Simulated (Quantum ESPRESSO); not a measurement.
# GeS: valence-band photoemission, part 5 of 13

What would valence photoemission of GeS look like, and what sets its shape?

From the literature, measured:
- Band energy, separation of the valence valley along Gamma-Y from the VBM (magnitude, approximate): 0.5 eV (ARPES, 27 eV photons; freshly cleaved single crystal; 93 K; read off the ARPES map at a single photon energy (27 eV); out-of-plane dispersion shifts the bands). “Unraveling electronic structure of GeS through ARPES and its correlation with anisotropic optical and transport behavior”, 2024, arxiv:2405.14817.

Quantum ESPRESSO 7.5; DFT, PBE, plane waves, ultrasoft GBRV pseudopotentials, scalar-relativistic (the session's first sound run).

So far, gap on the k-mesh (eV): step 2 (the base run: self-consistent run) 1.13.

**6. With spin–orbit coupling: self-consistent run**

This step: DFT, PBE, plane waves, norm-conserving PseudoDojo pseudopotentials, with spin-orbit coupling (Quantum ESPRESSO 7.5).

Spin–orbit coupling splits and shifts levels of heavy atoms, so the bands are solved again with spinors.

The input, scf.in:

```
&control
  calculation = 'scf'
  prefix = 'pes'
  outdir = './tmp'
  pseudo_dir = './pp'
  tprnfor = .true.
  tstress = .true.
/
&system
  ibrav = 0
  nat = 8
  ntyp = 2
  ecutwfc = 78.0
  ecutrho = 312.0
  occupations = 'smearing'
  nbnd = 120
  smearing = 'fd'
  degauss = 0.00147
  noncolin = .true.
  lspinorb = .true.
/
&electrons
  conv_thr = 4.8e-08
  mixing_beta = 0.5
  electron_maxstep = 120
/
ATOMIC_SPECIES
Ge 72.6300 Ge.upf
S 32.0600 S.upf
CELL_PARAMETERS angstrom
 10.481000000 0.000000000 0.000000000
 0.000000000 3.646000000 0.000000000
 0.000000000 0.000000000 4.299000000
ATOMIC_POSITIONS crystal
Ge 0.877900000 0.750000000 0.872300000
Ge 0.622100000 0.250000000 0.372300000
Ge 0.377900000 0.750000000 0.627700000
Ge 0.122100000 0.250000000 0.127700000
S 0.150500000 0.750000000 0.497700000
S 0.349500000 0.250000000 0.997700000
S 0.650500000 0.750000000 0.002300000
S 0.849500000 0.250000000 0.502300000
K_POINTS automatic
4 6 6 0 0 0
```

Started as:

```bash
$ OMP_NUM_THREADS=1 mpirun -n 4 pw.x -nk 4 -in scf.in > scf.out
```

The program printed:

```text
[banner, memory and clock lines left out]
Program PWSCF v.7.5 starts

          URL

     Message from routine setup:
     using ibrav=0 with symmetry is DISCOURAGED, use correct ibrav instead

     G-vector sticks info

     bravais-lattice index     =            0
     lattice parameter (alat)  =      19.8062  a.u.
     unit-cell volume          =    1108.6218 (a.u.)^3
     number of atoms/cell      =            8
     number of atomic types    =            2
     number of electrons       =        80.00
     number of Kohn-Sham states=          120
     kinetic-energy cutoff     =      78.0000  Ry
     charge density cutoff     =     312.0000  Ry
     scf convergence threshold =      4.8E-08
     mixing beta               =       0.5000
     number of iterations used =            8  plain     mixing
     Exchange-correlation= PBE
                           (   1   4   3   4   0   0   0)
     Non magnetic calculation with spin-orbit

     celldm(1)=  19.806220  celldm(2)=   0.000000  celldm(3)=   0.000000
     celldm(4)=   0.000000  celldm(5)=   0.000000  celldm(6)=   0.000000

     crystal axes: (cart. coord. in units of alat)
               a(1) = (   1.000000   0.000000   0.000000 )
               a(2) = (   0.000000   0.347868   0.000000 )
               a(3) = (   0.000000   0.000000   0.410171 )

     reciprocal axes: (cart. coord. in units 2 pi/alat)
               b(1) = (  1.000000  0.000000  0.000000 )
               b(2) = (  0.000000  2.874657  0.000000 )
               b(3) = (  0.000000  0.000000  2.438009 )

     PseudoPot. # 1 for Ge read from file:
     ./pp/Ge.upf
     Pseudo is Norm-conserving + core correction, Zval = 14.0
     Generated using ONCVPSP code by D. R. Hamann
     Using radial grid of 1578 points, 10 beta functions with:
                l(1) =   0
                l(2) =   0
                l(3) =   1
                l(4) =   1
                l(5) =   1
                l(6) =   1
                l(7) =   2
                l(8) =   2
                l(9) =   2
               l(10) =   2

     PseudoPot. # 2 for S  read from file:
     ./pp/S.upf
     Pseudo is Norm-conserving + core correction, Zval =  6.0
     Generated using ONCVPSP code by D. R. Hamann
     Using radial grid of 1146 points, 10 beta functions with:
                l(1) =   0
                l(2) =   0
                l(3) =   1
                l(4) =   1
                l(5) =   1
                l(6) =   1
                l(7) =   2
                l(8) =   2
                l(9) =   2
               l(10) =   2

     atomic species   valence    mass     pseudopotential
     Ge               14.00    72.63000     Ge( 1.00)
     S                 6.00    32.06000     S ( 1.00)

      8 Sym. Ops., with inversion, found ( 6 have fractional translation)

   Cartesian axes

     site n.     atom                  positions (alat units)
         1        Ge     tau(   1) = (   0.8779000   0.2609007   0.3577920  )
         2        Ge     tau(   2) = (   0.6221000   0.0869669   0.1527066  )
         3        Ge     tau(   3) = (   0.3779000   0.2609007   0.2574642  )
         4        Ge     tau(   4) = (   0.1221000   0.0869669   0.0523788  )
         5        S      tau(   5) = (   0.1505000   0.2609007   0.2041420  )
         6        S      tau(   6) = (   0.3495000   0.0869669   0.4092274  )
         7        S      tau(   7) = (   0.6505000   0.2609007   0.0009434  )
         8        S      tau(   8) = (   0.8495000   0.0869669   0.2060288  )

     number of k points=    48  Fermi-Dirac smearing, width (Ry)=  0.0015
                       cart. coord. in units 2pi/alat
        k(    1) = (   0.0000000   0.0000000   0.0000000), wk =   0.0069444
        k(    2) = (   0.0000000   0.0000000   0.4063348), wk =   0.0138889
        k(    3) = (   0.0000000   0.0000000   0.8126696), wk =   0.0138889
        k(    4) = (   0.0000000   0.0000000  -1.2190044), wk =   0.0069444
        k(    5) = (   0.0000000   0.4791095   0.0000000), wk =   0.0138889
        k(    6) = (   0.0000000   0.4791095   0.4063348), wk =   0.0277778
        k(    7) = (   0.0000000   0.4791095   0.8126696), wk =   0.0277778
        k(    8) = (   0.0000000   0.4791095  -1.2190044), wk =   0.0138889
        k(    9) = (   0.0000000   0.9582191   0.0000000), wk =   0.0138889
        k(   10) = (   0.0000000   0.9582191   0.4063348), wk =   0.0277778
        k(   11) = (   0.0000000   0.9582191   0.8126696), wk =   0.0277778
        k(   12) = (   0.0000000   0.9582191  -1.2190044), wk =   0.0138889
        k(   13) = (   0.0000000  -1.4373286   0.0000000), wk =   0.0069444
        k(   14) = (   0.0000000  -1.4373286   0.4063348), wk =   0.0138889
        k(   15) = (   0.0000000  -1.4373286   0.8126696), wk =   0.0138889
        k(   16) = (   0.0000000  -1.4373286  -1.2190044), wk =   0.0069444
[...]
k(   41) = (  -0.5000000   0.9582191   0.0000000), wk =   0.0138889
        k(   42) = (  -0.5000000   0.9582191   0.4063348), wk =   0.0277778
        k(   43) = (  -0.5000000   0.9582191   0.8126696), wk =   0.0277778
        k(   44) = (  -0.5000000   0.9582191  -1.2190044), wk =   0.0138889
        k(   45) = (  -0.5000000  -1.4373286   0.0000000), wk =   0.0069444
        k(   46) = (  -0.5000000  -1.4373286   0.4063348), wk =   0.0138889
        k(   47) = (  -0.5000000  -1.4373286   0.8126696), wk =   0.0138889
        k(   48) = (  -0.5000000  -1.4373286  -1.2190044), wk =   0.0069444

     Dense  grid:   103161 G-vectors     FFT dimensions: ( 120,  40,  48)

     Initial potential from superposition of free atoms

     starting charge      79.9966, renormalised to      80.0000
     Starting wfcs are  104 randomized atomic wfcs +   16 random wfcs

     per-process dynamical memory:   788.9 Mb

     Self-consistent Calculation

     iteration #  1     ecut=    78.00 Ry     beta= 0.50
     Davidson diagonalization with overlap
     ethr =  1.00E-02,  avg # of iterations =  5.9

     Threshold (ethr) on eigenvalues was too large:
     Diagonalizing with lowered threshold

     Davidson diagonalization with overlap
     ethr =  2.75E-04,  avg # of iterations =  3.8

     total energy              =    -802.83846979 Ry
     estimated scf accuracy    <       0.21813205 Ry

     iteration #  2     ecut=    78.00 Ry     beta= 0.50
     Davidson diagonalization with overlap
     ethr =  2.73E-04,  avg # of iterations =  2.2

     total energy              =    -802.88587959 Ry
     estimated scf accuracy    <       0.03563656 Ry

     iteration #  3     ecut=    78.00 Ry     beta= 0.50
[...]
ethr =  2.68E-10,  avg # of iterations =  2.9

     End of self-consistent calculation

          k = 0.0000 0.0000 0.0000 ( 12879 PWs)   bands (ev):

   -16.6612 -16.6612 -16.6607 -16.6607 -16.6594 -16.6594 -16.6587 -16.6587
   -16.6147 -16.6147 -16.6131 -16.6131 -16.6109 -16.6109 -16.6092 -16.6092
   -16.0882 -16.0882 -16.0872 -16.0872 -16.0852 -16.0852 -16.0844 -16.0844
   -16.0494 -16.0494 -16.0475 -16.0475 -16.0451 -16.0451 -16.0419 -16.0419
   -16.0256 -16.0256 -16.0240 -16.0240 -16.0219 -16.0219 -16.0195 -16.0195
    -6.5111  -6.5111  -6.1270  -6.1270  -4.9025  -4.9025  -4.2538  -4.2538
     0.0754   0.0754   0.7002   0.7002   2.3185   2.3185   2.9849   2.9849
     3.2325   3.2325   4.0372   4.0372   4.3034   4.3034   4.5345   4.5345
     4.6237   4.6237   5.0065   5.0065   5.8907   5.8907   6.0571   6.0571
     6.4469   6.4469   7.2633   7.2633   7.2699   7.2699   8.1133   8.1133
     9.2291   9.2291  10.6887  10.6887  10.8990  10.8990  11.1625  11.1625
    11.2553  11.2553  11.5321  11.5321  12.0702  12.0702  12.8358  12.8358
    13.5938  13.5938  14.2361  14.2361  14.3481  14.3481  14.6593  14.6593
    14.9029  14.9029  15.9078  15.9078  16.1486  16.1486  16.1781  16.1781
    16.2606  16.2606  16.9974  16.9975  17.2444  17.2446  17.4055  17.4056

          k = 0.0000 0.0000 0.4063 ( 12925 PWs)   bands (ev):

   -16.6611 -16.6611 -16.6606 -16.6606 -16.6595 -16.6595 -16.6588 -16.6588
[...]
k = 0.0000 0.0000 0.8127 ( 12917 PWs)   bands (ev):

[...]
k = 0.0000 0.0000-1.2190 ( 12882 PWs)   bands (ev):

[...]
k = 0.0000 0.4791 0.0000 ( 12929 PWs)   bands (ev):

[...]
k = 0.0000 0.4791 0.4063 ( 12903 PWs)   bands (ev):

[...]
k = 0.0000 0.4791 0.8127 ( 12897 PWs)   bands (ev):

[...]
k = 0.0000 0.4791-1.2190 ( 12902 PWs)   bands (ev):

[...]
k = 0.0000 0.9582 0.0000 ( 12908 PWs)   bands (ev):

[...]
k = 0.0000 0.9582 0.4063 ( 12884 PWs)   bands (ev):

[...]
k = 0.0000 0.9582 0.8127 ( 12880 PWs)   bands (ev):

[...]
k = 0.0000 0.9582-1.2190 ( 12854 PWs)   bands (ev):

[...]
k = 0.0000-1.4373 0.0000 ( 12924 PWs)   bands (ev):

[...]
k = 0.0000-1.4373 0.4063 ( 12900 PWs)   bands (ev):

[...]
k = 0.0000-1.4373 0.8127 ( 12862 PWs)   bands (ev):

[...]
k = 0.0000-1.4373-1.2190 ( 12836 PWs)   bands (ev):

[...]
k = 0.2500 0.0000 0.0000 ( 12900 PWs)   bands (ev):

[...]
k = 0.2500 0.0000 0.4063 ( 12918 PWs)   bands (ev):

[...]
k = 0.2500 0.0000 0.8127 ( 12917 PWs)   bands (ev):

[...]
k = 0.2500 0.0000-1.2190 ( 12888 PWs)   bands (ev):

[...]
k = 0.2500 0.4791 0.0000 ( 12888 PWs)   bands (ev):

[...]
k = 0.2500 0.4791 0.4063 ( 12887 PWs)   bands (ev):

[...]
k = 0.2500 0.4791 0.8127 ( 12901 PWs)   bands (ev):

[...]
k = 0.2500 0.4791-1.2190 ( 12908 PWs)   bands (ev):

[...]
k = 0.2500 0.9582 0.0000 ( 12905 PWs)   bands (ev):

[...]
k = 0.2500 0.9582 0.4063 ( 12903 PWs)   bands (ev):

[...]
k = 0.2500 0.9582 0.8127 ( 12873 PWs)   bands (ev):

[...]
k = 0.2500 0.9582-1.2190 ( 12880 PWs)   bands (ev):

[...]
k = 0.2500-1.4373 0.0000 ( 12936 PWs)   bands (ev):

[...]
k = 0.2500-1.4373 0.4063 ( 12910 PWs)   bands (ev):

[...]
k = 0.2500-1.4373 0.8127 ( 12876 PWs)   bands (ev):

[...]
k = 0.2500-1.4373-1.2190 ( 12844 PWs)   bands (ev):

[...]
k =-0.5000 0.0000 0.0000 ( 12900 PWs)   bands (ev):

[...]
k =-0.5000 0.0000 0.4063 ( 12902 PWs)   bands (ev):

[...]
k =-0.5000 0.0000 0.8127 ( 12904 PWs)   bands (ev):

[...]
k =-0.5000 0.0000-1.2190 ( 12900 PWs)   bands (ev):

[...]
k =-0.5000 0.4791 0.0000 ( 12910 PWs)   bands (ev):

[...]
k =-0.5000 0.4791 0.4063 ( 12894 PWs)   bands (ev):

[...]
k =-0.5000 0.4791 0.8127 ( 12902 PWs)   bands (ev):

[...]
k =-0.5000 0.4791-1.2190 ( 12896 PWs)   bands (ev):

[...]
k =-0.5000 0.9582 0.0000 ( 12886 PWs)   bands (ev):

[...]
k =-0.5000 0.9582 0.4063 ( 12882 PWs)   bands (ev):

[...]
k =-0.5000 0.9582 0.8127 ( 12894 PWs)   bands (ev):

[...]
k =-0.5000 0.9582-1.2190 ( 12872 PWs)   bands (ev):

[...]
k =-0.5000-1.4373 0.0000 ( 12960 PWs)   bands (ev):

[...]
k =-0.5000-1.4373 0.4063 ( 12916 PWs)   bands (ev):

[...]
k =-0.5000-1.4373 0.8127 ( 12880 PWs)   bands (ev):

[...]
k =-0.5000-1.4373-1.2190 ( 12880 PWs)   bands (ev):

[...]
3.3461   3.3461   3.3461   3.3461   3.3586   3.3586   3.3586   3.3586
     3.9303   3.9303   3.9303   3.9303   3.9699   3.9699   3.9699   3.9699
     6.6613   6.6613   6.6613   6.6613   6.6915   6.6915   6.6915   6.6915
    10.9246  10.9246  10.9246  10.9246  10.9699  10.9699  10.9699  10.9699
    12.9699  12.9699  12.9699  12.9699  12.9939  12.9939  12.9939  12.9939
    15.1963  15.1963  15.1963  15.1963  15.1981  15.1981  15.1981  15.1981
    15.9962  15.9962  15.9962  15.9962  16.0117  16.0117  16.0117  16.0117
    17.7205  17.7205  17.7205  17.7205  17.7342  17.7342  17.7342  17.7342

     the Fermi energy is     8.7173 ev

!    total energy              =    -802.89261915 Ry
     estimated scf accuracy    <          7.9E-09 Ry
     smearing contrib. (-TS)   =      -0.00000000 Ry
     internal energy E=F+TS    =    -802.89261915 Ry

     The total energy is F=E-TS. E is the sum of the following terms:
     one-electron contribution =    -357.68144630 Ry
     hartree contribution      =     228.60142181 Ry
     xc contribution           =    -199.74071319 Ry
     ewald contribution        =    -474.07188147 Ry

     convergence has been achieved in   8 iterations

     Forces acting on atoms (cartesian axes, Ry/au):

     atom    1 type  1   force =     0.00451175   -0.00000000    0.00468346
     atom    2 type  1   force =    -0.00451175    0.00000000    0.00468346
     atom    3 type  1   force =     0.00451175    0.00000000   -0.00468346
     atom    4 type  1   force =    -0.00451175   -0.00000000   -0.00468346
     atom    5 type  2   force =    -0.00281007    0.00000000    0.00474964
     atom    6 type  2   force =     0.00281007   -0.00000000    0.00474964
     atom    7 type  2   force =    -0.00281007    0.00000000   -0.00474964
     atom    8 type  2   force =     0.00281007    0.00000000   -0.00474964

     Total force =     0.017058     Total SCF correction =     0.000363

     Computing stress (Cartesian axis) and pressure

          total   stress  (Ry/bohr**3)                   (kbar)     P=       25.01
   0.00015428   0.00000000   0.00000000           22.70        0.00        0.00
   0.00000000   0.00018715   0.00000000            0.00       27.53        0.00
   0.00000000   0.00000000   0.00016852            0.00        0.00       24.79

     XML data file, charge density, pseudopotentials, collected wavefunctions

                                        0.00s GPU  (     645 calls)
```

It took 15 min on 4 MPI ranks of Arm Neoverse V1, shared host; 62 min of CPU time.

Numbers from this step:

```
free energy       : -10923.9106 eV
Fermi energy      : 8.717 eV
pressure          : 2.501 GPa
gap on the k-mesh : 1.116 eV
```

The run ends at a pressure of 2.50 GPa, with forces up to 0.17 eV/Å.

(Continued in part 6 of 13.)

[Logs are printed without paths, hosts, clocks, repeated set-up lines and the standing remarks that a program may print on its own settings, such as how far it seeks lower states.]

[Hosts, paths, dates, database ids (printed as entryN), source tags and the programs' standing remarks are cut or masked in the printed files.]

[Maps of the electrostatic potential energy from the unnamed code leave out the sawtooth potential of an applied field or a dipole correction, so their vacuum need not be flat; work functions include it.]

[Peak lists hold at most the 14 tallest peaks of each spectrum; further lines can be left out.]
